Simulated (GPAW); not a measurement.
**Cost against accuracy in the optics of NbC (Niobocarbide)**

Settings are changed, step by step, from a base run on NbC (Niobocarbide).

Method: DFT, PBE, plane-wave PAW (GPAW data sets), scalar-relativistic, RPA, optical limit, in GPAW 26.7.0.

## 1. The structure

Symmetry: Fm-3m, No. 225, cubic system. Conventional cell: a = 4.469 Å, b = 4.469 Å, c = 4.469 Å, α = 90.00°, β = 90.00°, γ = 90.00°. Nearest to Nb lie 6 C at 2.23 Å. C has 6 Nb at 2.23 Å nearest. Farther neighbours are not listed.

As a file:

```cif
data_structure
_symmetry_space_group_name_H-M 'Fm-3m'
_symmetry_Int_Tables_number 225
_cell_length_a 4.4691
_cell_length_b 4.4691
_cell_length_c 4.4691
_cell_angle_alpha 90.000
_cell_angle_beta 90.000
_cell_angle_gamma 90.000
_cell_volume 89.26
loop_
_atom_site_label
_atom_site_type_symbol
_atom_site_symmetry_multiplicity
_atom_site_Wyckoff_symbol
_atom_site_fract_x
_atom_site_fract_y
_atom_site_fract_z
_atom_site_occupancy
Nb1 Nb 4 a 0.00000 0.00000 0.00000 1
C1 C 4 b 0.50000 0.00000 0.00000 1
```

## 2. Ground state

The self-consistent density comes first; it also tells whether there is a gap, which decides the occupations and the need for a Drude term.

This step: DFT, PBE, plane-wave PAW (GPAW data sets), scalar-relativistic, ground state (GPAW 26.7.0).

The input, gs.py:

```python
from ase import Atoms
from ase.dft.bandgap import bandgap
from gpaw import GPAW, PW, FermiDirac

atoms = Atoms(['Nb', 'C'],
              cell=[[0.000000000000, 2.234550000000, 2.234550000000],
                    [2.234550000000, 0.000000000000, 2.234550000000],
                    [2.234550000000, 2.234550000000, 0.000000000000]],
              scaled_positions=[[0.000000000000, 0.000000000000, 0.000000000000],
                                [0.500000000000, 0.500000000000, 0.500000000000]],
              pbc=[True, True, True])
atoms.calc = GPAW(mode=PW(450), xc='PBE', kpts={'size': (9, 9, 9), 'gamma': True},
                  occupations=FermiDirac(0.05), maxiter=150, txt='gs.txt')
print('energy (eV)', atoms.get_potential_energy())
print('Fermi level (eV)', atoms.calc.get_fermi_level())
print('valence electrons', atoms.calc.get_number_of_electrons())
print('gap (eV)', bandgap(atoms.calc, output=None)[0])
print('direct gap (eV)', bandgap(atoms.calc, direct=True, output=None)[0])
atoms.calc.write('gs.gpw')
```

Started as:

```console
OMP_NUM_THREADS=1 python gs.py
```

Numbers of over 12 decimals in the logs are rounded to 6 here.

Output:

```text
__  _  _
 | _ |_)|_||  |
 |__||  | ||/\| - 26.7.0

Versions:
  Python: 3.12.14
  ASE:    3.29.0
  Numpy:  2.5.5
  Scipy:  1.18.1
  Libxc:  7.0.0

Input parameters:
  mode=PW(ecut=450.000000),
  kpts=MonkhorstPack(size=(9, 9, 9), gamma=True),
  maxiter=150,
  occupations=Occupations(name='fermi-dirac', width=0.05, fixmagmom=False),
  xc=XC(name='PBE')

Diagonalizing LCAO Hamiltonian
Converting LCAO to pw mode

[...]
| band index |      eig [eV] | occ [0-2] |
|          0 |       -42.464 |     2.000 |
|        ... |               |           |
|          3 |       -18.215 |     2.000 |
|          4 |        -0.142 |     2.000 |
[...]
|         13 |        20.897 |     0.000 |
|         14 |        35.434 |     0.000 |

No gap
No difference between direct/indirect transitions

--- standard output ---
energy (eV) -20.673483
Fermi level (eV) 13.275596
valence electrons 17.0
gap (eV) 0.0
direct gap (eV) 0.0
[key lines of the parts left out:]
Converged in 9 steps
Free energy:     -20.679955
dipole moment: (-16.367414, -16.367414, -16.367414)  # |e|*Ang
```

Elapsed: 5.7 s, on 1 thread of Arm Neoverse V2, shared host; peak memory 0.12 GiB.

This step gave:

| Property | Result |
| --- | --- |
| energy | -20.67 eV |
| Fermi energy | 13.28 eV |
| electrons | 17 |

There are states at the Fermi level within the smearing, so the occupations stay smeared and the carriers get a Drude term.

## 3. Bands for the response

The response needs many more empty bands than the density does.

This step: DFT, PBE, plane-wave PAW (GPAW data sets), scalar-relativistic, bands at fixed density (GPAW 26.7.0).

The input, nscf.py:

```python
from ase.dft.bandgap import bandgap
from gpaw import GPAW, FermiDirac

calc = GPAW('gs.gpw').fixed_density(kpts={'size': (24, 24, 24), 'gamma': True}, nbands=29, convergence={'bands': 23},
                                    occupations=FermiDirac(0.05), txt='nscf.txt')
print('gap (eV)', bandgap(calc, output=None)[0])
print('direct gap (eV)', bandgap(calc, direct=True, output=None)[0])
print('top band over the Fermi level (eV)', min(calc.get_eigenvalues(kpt=k)[22] for k in range(len(calc.get_ibz_k_points()))) - calc.get_fermi_level())
calc.write('full.gpw', mode='all')
```

Started as:

```console
OMP_NUM_THREADS=1 python nscf.py
```

Output:

```text
Diagonalizing LCAO Hamiltonian
Converting LCAO to pw mode
convergence criteria:
- Maximum integral of absolute [eigenst]ate change: 4e-08 eV^2 / valence electron
maximum number of iterations: 150

SCF iterations
|iter     |      energy | eigst |  dens |
|iter:   1||             | +2.65 |       |
|iter:   2||             | +0.66 |       |
|iter:   3||             | -1.35 |       |
|iter:   4||             | -3.12 |       |
|iter:   5||             | -5.10 |       |
|iter:   6||             | -6.72 |       |
|iter:   7||             | -7.86c|       |
SCF steps: 7
  __  _  _
 | _ |_)|_||  |
 |__||  | ||/\| - 26.7.0

Versions:
  Python: 3.12.14
  ASE:    3.29.0
  Numpy:  2.5.5
  Scipy:  1.18.1
  Libxc:  7.0.0

Input parameters:
  mode=PW(ecut=450.000000),
  convergence={'bands': 23},
  gpts=array([16, 16, 16]),
  kpts=MonkhorstPack(size=(24, 24, 24), gamma=True),
  maxiter=150,
  nbands=29,
  occupations=Occupations(name='fermi-dirac', width=0.05, fixmagmom=False),
  parallel={},
  xc=XC(name='PBE')

--- standard output ---
gap (eV) 0.0
direct gap (eV) 0.0
top band over the Fermi level (eV) 27.919225
```

Elapsed: 61 s, on 1 thread; peak memory 0.28 GiB.

## 4. Dielectric function, RPA

Local fields let the induced charge screen the field inside the cell, which as a rule lowers ε, most along directions where the density is uneven.

This step: DFT, PBE, plane-wave PAW (GPAW data sets), scalar-relativistic, RPA, optical limit (GPAW 26.7.0).

The input, df.py:

```python
from gpaw.response.df import DielectricFunction

df = DielectricFunction('full.gpw', frequencies={'type': 'nonlinear', 'domega0': 0.03, 'omega2': 8},
                        ecut=50,
                        eta=0.1,
                        nbands=23,
                        rate=0.1,
                        txt='df.txt')
for direction in ['x']:
    df.get_dielectric_function(xc='RPA', direction=direction, filename=f'df_{direction}.csv')
```

Started as:

```console
OMP_NUM_THREADS=1 python df.py
```

Output:

```text
Using integrator: PointIntegrator
NonLinearFrequencyDescriptor(from 0.000 to 89.005 eV, 530 points)
Nonperiodic BCs:  [False False False]
Using integrator: PointIntegrator
NonLinearFrequencyDescriptor(from 0.000 to 89.005 eV, 530 points)
Nonperiodic BCs:  [False False False]
Using integrator: PointIntegrator

Calculating chi0 body with:
    Ground state adapter containing:
    Number of spins: 1
    Number of kpoints: 13824
    Number of irreducible kpoints: 413
    Number of completely occupied states: 8
    Number of partially occupied states: 13

[...]
Integral kind: spectral function wings

Calculating drude chi0 with:
    Number of frequency points:530
    Plasma frequency decay rate: 0.1 eV

    Ground state adapter containing:
    Number of spins: 1
    Number of kpoints: 13824
    Number of irreducible kpoints: 413
    Number of completely occupied states: 8
    Number of partially occupied states: 13

Symmetries of q_c:
    Direct symmetries (Uq -> q): 48
    Indirect symmetries (TUq -> q): 0
In total 48 allowed symmetries.

413 groups of equivalent kpoints. 97.012442% reduction.

Integral kind: intraband
Plasma frequency:
[[6.63-0.j 0.  +0.j 0.  +0.j]
 [0.  +0.j 6.63-0.j 0.  +0.j]
 [0.  +0.j 0.  +0.j 6.63-0.j]]
```

It took 19 s on 1 thread; peak memory 0.24 GiB.

This step gave:

* main peak of the optical conductivity above 1 eV, first axis: 7.682 eV

The Im ε, E ∥ x has structure finer than the step of the table below, so its rows give means over 1 eV, whole bins alone (the curve runs from 0.305 to 19.9 eV). Peaks (eV: height): 3.6: 16.1, 4.4: 15.2, 7.7: 12.6.

Table of Im ε, E ∥ x by photon energy; means over each step:

photon energy (eV), Im ε, E ∥ x and a bar:
```
        1         26 ##############################
        2          9 ##########
        3         11 ###########
        4         15 ################
        5         12 #############
        6         11 ###########
        7          8 ########
        8          8 ########
        9          4 ####
       10          4 ####
       11          4 ###
       12          3 ###
       13          2 #
       14          2 #
       15          1 
       16          1 
       17          1 
       18          2 #
       19          1
```

## 5. Fewer bands

Transitions reach only as high as the empty bands summed, and the bands left out also lower the static response.

df.py: that of step 4 with these lines changed.

```diff
@@ -5,3 +5,3 @@
                         eta=0.1,
-                        nbands=23,
+                        nbands=13,
                         rate=0.1,
```

Started as:

```console
OMP_NUM_THREADS=1 python df.py
```

Output:

```text
Using integrator: PointIntegrator
NonLinearFrequencyDescriptor(from 0.000 to 64.819 eV, 497 points)
Nonperiodic BCs:  [False False False]
Using integrator: PointIntegrator
NonLinearFrequencyDescriptor(from 0.000 to 64.819 eV, 497 points)
Nonperiodic BCs:  [False False False]
Using integrator: PointIntegrator

Calculating chi0 body with:
    Ground state adapter containing:
    Number of spins: 1
    Number of kpoints: 13824
    Number of irreducible kpoints: 413
    Number of completely occupied states: 8
    Number of partially occupied states: 13

[...]
Integral kind: spectral function wings

Calculating drude chi0 with:
    Number of frequency points:497
    Plasma frequency decay rate: 0.1 eV

    Ground state adapter containing:
    Number of spins: 1
    Number of kpoints: 13824
    Number of irreducible kpoints: 413
    Number of completely occupied states: 8
    Number of partially occupied states: 13

Symmetries of q_c:
    Direct symmetries (Uq -> q): 48
    Indirect symmetries (TUq -> q): 0
In total 48 allowed symmetries.

413 groups of equivalent kpoints. 97.012442% reduction.

Integral kind: intraband
Plasma frequency:
[[6.63-0.j 0.  +0.j 0.  +0.j]
 [0.  +0.j 6.63-0.j 0.  +0.j]
 [0.  +0.j 0.  +0.j 6.63-0.j]]
```

It took 13 s on 1 thread; peak memory 0.24 GiB.

The runs together. Table of Im ε by photon energy; read off at these points:

```csv
photon energy (eV),base run,fewer bands
0.50,87.2,87.2
1.00,19.4,19.4
1.50,9.48,9.47
2.00,9.03,9.02
2.50,8.40,8.40
3.00,9.54,9.55
3.50,16.0,16.0
4.00,13.4,13.5
4.42,15.2,15.3
4.50,14.5,14.6
5.00,11.7,11.8
5.50,9.90,9.90
6.00,10.8,10.8
6.50,8.96,8.91
7.00,7.67,7.57
7.50,9.29,9.09
7.67,12.6,12.4
8.00,6.60,6.48
8.50,4.80,4.71
9.00,4.16,4.07
9.50,4.03,3.90
10.00,4.63,4.45
10.50,4.41,4.19
11.00,3.44,3.15
11.50,4.35,3.45
12.00,2.96,2.15
12.50,2.29,-
13.00,2.20,-
13.50,2.11,-
14.00,1.92,-
14.50,1.65,-
15.00,1.25,-
15.50,1.10,-
16.00,0.898,-
16.50,0.953,-
17.00,1.04,-
17.50,1.28,-
18.00,1.73,-
18.50,1.34,-
19.00,1.14,-
19.50,1.02,-
```

The conductivity's main peak above 1 eV stays at 7.68 eV, at about the same cost with the bands' step included (this step alone took 13 s, against 19 s).

## 6. Tetrahedron sum

Tetrahedron integration interpolates energies linearly between mesh points.

df.py: that of step 5 with these lines changed.

```diff
@@ -5,3 +5,4 @@
                         eta=0.1,
-                        nbands=13,
+                        nbands=23,
+                        integrationmode='tetrahedron integration',
                         rate=0.1,
```

Started as:

```console
OMP_NUM_THREADS=1 python df.py
```

Output:

```text
Using integrator: TetrahedronIntegrator
NonLinearFrequencyDescriptor(from 0.000 to 89.005 eV, 530 points)
Nonperiodic BCs:  [False False False]
Using integrator: TetrahedronIntegrator
NonLinearFrequencyDescriptor(from 0.000 to 89.005 eV, 530 points)
Nonperiodic BCs:  [False False False]
Using integrator: TetrahedronIntegrator

Calculating chi0 body with:
    Ground state adapter containing:
    Number of spins: 1
    Number of kpoints: 13824
    Number of irreducible kpoints: 413
    Number of completely occupied states: 8
    Number of partially occupied states: 13

[...]
In total 48 allowed symmetries.

413 groups of equivalent kpoints. 97.012442% reduction.

Calculating drude chi0 with:
    Number of frequency points:530
    Plasma frequency decay rate: 0.1 eV

    Ground state adapter containing:
    Number of spins: 1
    Number of kpoints: 13824
    Number of irreducible kpoints: 413
    Number of completely occupied states: 8
    Number of partially occupied states: 13

Symmetries of q_c:
    Direct symmetries (Uq -> q): 48
    Indirect symmetries (TUq -> q): 0
In total 48 allowed symmetries.

413 groups of equivalent kpoints. 97.012442% reduction.

Plasma frequency:
[[6.79-0.j 0.  +0.j 0.  -0.j]
 [0.  -0.j 6.79-0.j 0.  +0.j]
 [0.  +0.j 0.  +0.j 6.79-0.j]]
```

Elapsed: 24 s, on 1 thread; peak memory 0.26 GiB.

Numbers from this step:

- main peak of the optical conductivity above 1 eV, first axis: 7.679 eV

The tetrahedron sum gives smoother curves; where it departs from the point sum, at least one of the two isn't converged on this mesh.

The Im ε has structure finer than the step of the table below, so its rows give means over 0.5 eV, whole bins alone (the curve runs from 0.305 to 19.9 eV). Peaks (eV: height): base run 3.55: 16.1, 4.42: 15.2, 7.67: 12.6; tetrahedron sum 3.59: 16.3, 7.67: 12.2.

The runs together. Table of Im ε by photon energy; means over each step:

```csv
photon energy (eV),base run,tetrahedron sum
1.0,19.5,23.9
1.5,10.1,11.4
2.0,9.57,9.95
2.5,8.75,9.11
3.0,9.77,9.76
3.5,14.8,14.9
4.0,13.9,13.6
4.5,14.1,14.1
5.0,11.8,11.9
5.5,10.3,10.5
6.0,10.9,10.9
6.5,9.33,9.46
7.0,7.38,7.28
7.5,9.40,9.20
8.0,7.18,7.07
8.5,4.72,4.60
9.0,4.15,4.17
9.5,4.03,4.06
10.0,4.55,4.46
10.5,4.40,4.51
11.0,3.48,3.55
11.5,4.17,4.18
12.0,3.11,3.06
12.5,2.28,2.29
13.0,2.21,2.18
13.5,2.14,2.17
14.0,1.94,1.97
14.5,1.63,1.62
15.0,1.30,1.32
15.5,1.12,1.10
16.0,0.914,0.925
16.5,0.936,0.931
17.0,1.03,1.04
17.5,1.31,1.31
18.0,1.67,1.65
18.5,1.38,1.38
19.0,1.17,1.14
19.5,1.04,1.04
```

The conductivity's main peak above 1 eV stays at 7.68 eV, at about the same cost with the bands' step included (this step alone took 24 s, against 19 s).

## 7. One more variant

In this try the input is made faulty on purpose, to show what that does.

df.py: that of step 6 with these lines changed.

```diff
@@ -5,4 +5,3 @@
                         eta=0.1,
-                        nbands=23,
-                        integrationmode='tetrahedron integration',
+                        nbands=10,
                         rate=0.1,
```

Started as:

```console
OMP_NUM_THREADS=1 python df.py
```

Output:

```text
Using integrator: PointIntegrator
NonLinearFrequencyDescriptor(from 0.000 to 58.991 eV, 486 points)
Nonperiodic BCs:  [False False False]
Using integrator: PointIntegrator
NonLinearFrequencyDescriptor(from 0.000 to 58.991 eV, 486 points)
Nonperiodic BCs:  [False False False]
Using integrator: PointIntegrator

Calculating chi0 body with:
    Ground state adapter containing:
    Number of spins: 1
    Number of kpoints: 13824
    Number of irreducible kpoints: 413
    Number of completely occupied states: 8
    Number of partially occupied states: 13

    Linear response parametrization:
    q_c: [0.0, 0.0, 0.0]
    Number of frequency points: 486
    Planewave cutoff: 50.0
    Number of bands: 10
    Number of planewaves: 15
    Broadening (eta): 0.1

Integrating chi0 body.

Symmetries of q_c:
    Direct symmetries (Uq -> q): 48
    Indirect symmetries (TUq -> q): 0
In total 48 allowed symmetries.

413 groups of equivalent kpoints. 97.012442% reduction.

Integral kind: spectral function

Calculating chi0 optical extensions with:
    Ground state adapter containing:
    Number of spins: 1
    Number of kpoints: 13824
    Number of irreducible kpoints: 413
    Number of completely occupied states: 8
    Number of partially occupied states: 13

    Linear response parametrization:
    Number of frequency points: 486
    Planewave cutoff: 50.0
    Number of bands: 10
    Number of planewaves: 15
    Broadening (eta): 0.1
Integrating chi0 head and wings.

Symmetries of q_c:
    Direct symmetries (Uq -> q): 48
    Indirect symmetries (TUq -> q): 0
In total 48 allowed symmetries.

413 groups of equivalent kpoints. 97.012442% reduction.

Integral kind: spectral function wings

Calculating drude chi0 with:
    Number of frequency points:486
    Plasma frequency decay rate: 0.1 eV

    Ground state adapter containing:
    Number of spins: 1
    Number of kpoints: 13824
    Number of irreducible kpoints: 413
    Number of completely occupied states: 8
    Number of partially occupied states: 13

Symmetries of q_c:
    Direct symmetries (Uq -> q): 48
    Indirect symmetries (TUq -> q): 0
In total 48 allowed symmetries.

413 groups of equivalent kpoints. 97.012442% reduction.

Integral kind: intraband
Plasma frequency:
[[6.63-0.j 0.  +0.j 0.  +0.j]
 [0.  +0.j 6.63-0.j 0.  +0.j]
 [0.  +0.j 0.  +0.j 6.63-0.j]]
```

Elapsed: 11 s, on 1 thread; peak memory 0.24 GiB.

The run finished. A setting was moved off its sound value on purpose, so it serves as a test and not as the result.

The fault put into the input: too few bands in the response.

The cure is to go back to the base run's input.

The conductivity's main peak above 1 eV, at 7.68 eV before, now lies at 6.11 eV, at about the same cost with the bands' step included (this step alone took 11 s, against 19 s).

The Im ε has structure finer than the step of the table below, so its rows give means over 0.5 eV, whole bins alone (the curve runs from 0.305 to 19.9 eV). Peaks (eV: height): sound run 3.55: 16.1, 4.42: 15.2, 7.67: 12.6; this run 3.51: 12.4, 6.07: 8.69.

The runs together. Table of Im ε by photon energy; means over each step:

```csv
photon energy (eV),sound run,this run
1.0,19.5,14.4
1.5,10.1,6.89
2.0,9.57,4.55
2.5,8.75,5.00
3.0,9.77,6.73
3.5,14.8,10.9
4.0,13.9,8.78
4.5,14.1,7.83
5.0,11.8,7.70
5.5,10.3,7.51
6.0,10.9,8.41
6.5,9.33,6.94
7.0,7.38,3.97
7.5,9.40,1.08
8.0,7.18,0.620
8.5,4.72,0.370
9.0,4.15,0.159
9.5,4.03,0.0926
10.0,4.55,0.0702
10.5,4.40,0.0654
11.0,3.48,0.129
11.5,4.17,0.336
12.0,3.11,0.464
12.5,2.28,0.489
13.0,2.21,0.482
13.5,2.14,0.325
14.0,1.94,0.124
14.5,1.63,0.0485
15.0,1.30,0.0230
15.5,1.12,0.0164
16.0,0.914,0.0135
16.5,0.936,0.0116
17.0,1.03,0.0102
17.5,1.31,0.00906
18.0,1.67,0.00815
18.5,1.38,0.00739
19.0,1.17,0.00675
19.5,1.04,0.00621
```

(Continued in part 2 of 2.)

[Machine, clock and banner lines and Python warnings are left out of the logs.]

[Logs are printed without paths, hosts, clocks, repeated set-up lines and the standing remarks that a program may print on its own settings, such as how far it seeks lower states.]

[Hosts, paths, dates, database ids (printed as entryN), source tags and the programs' standing remarks are cut or masked in the printed files.]
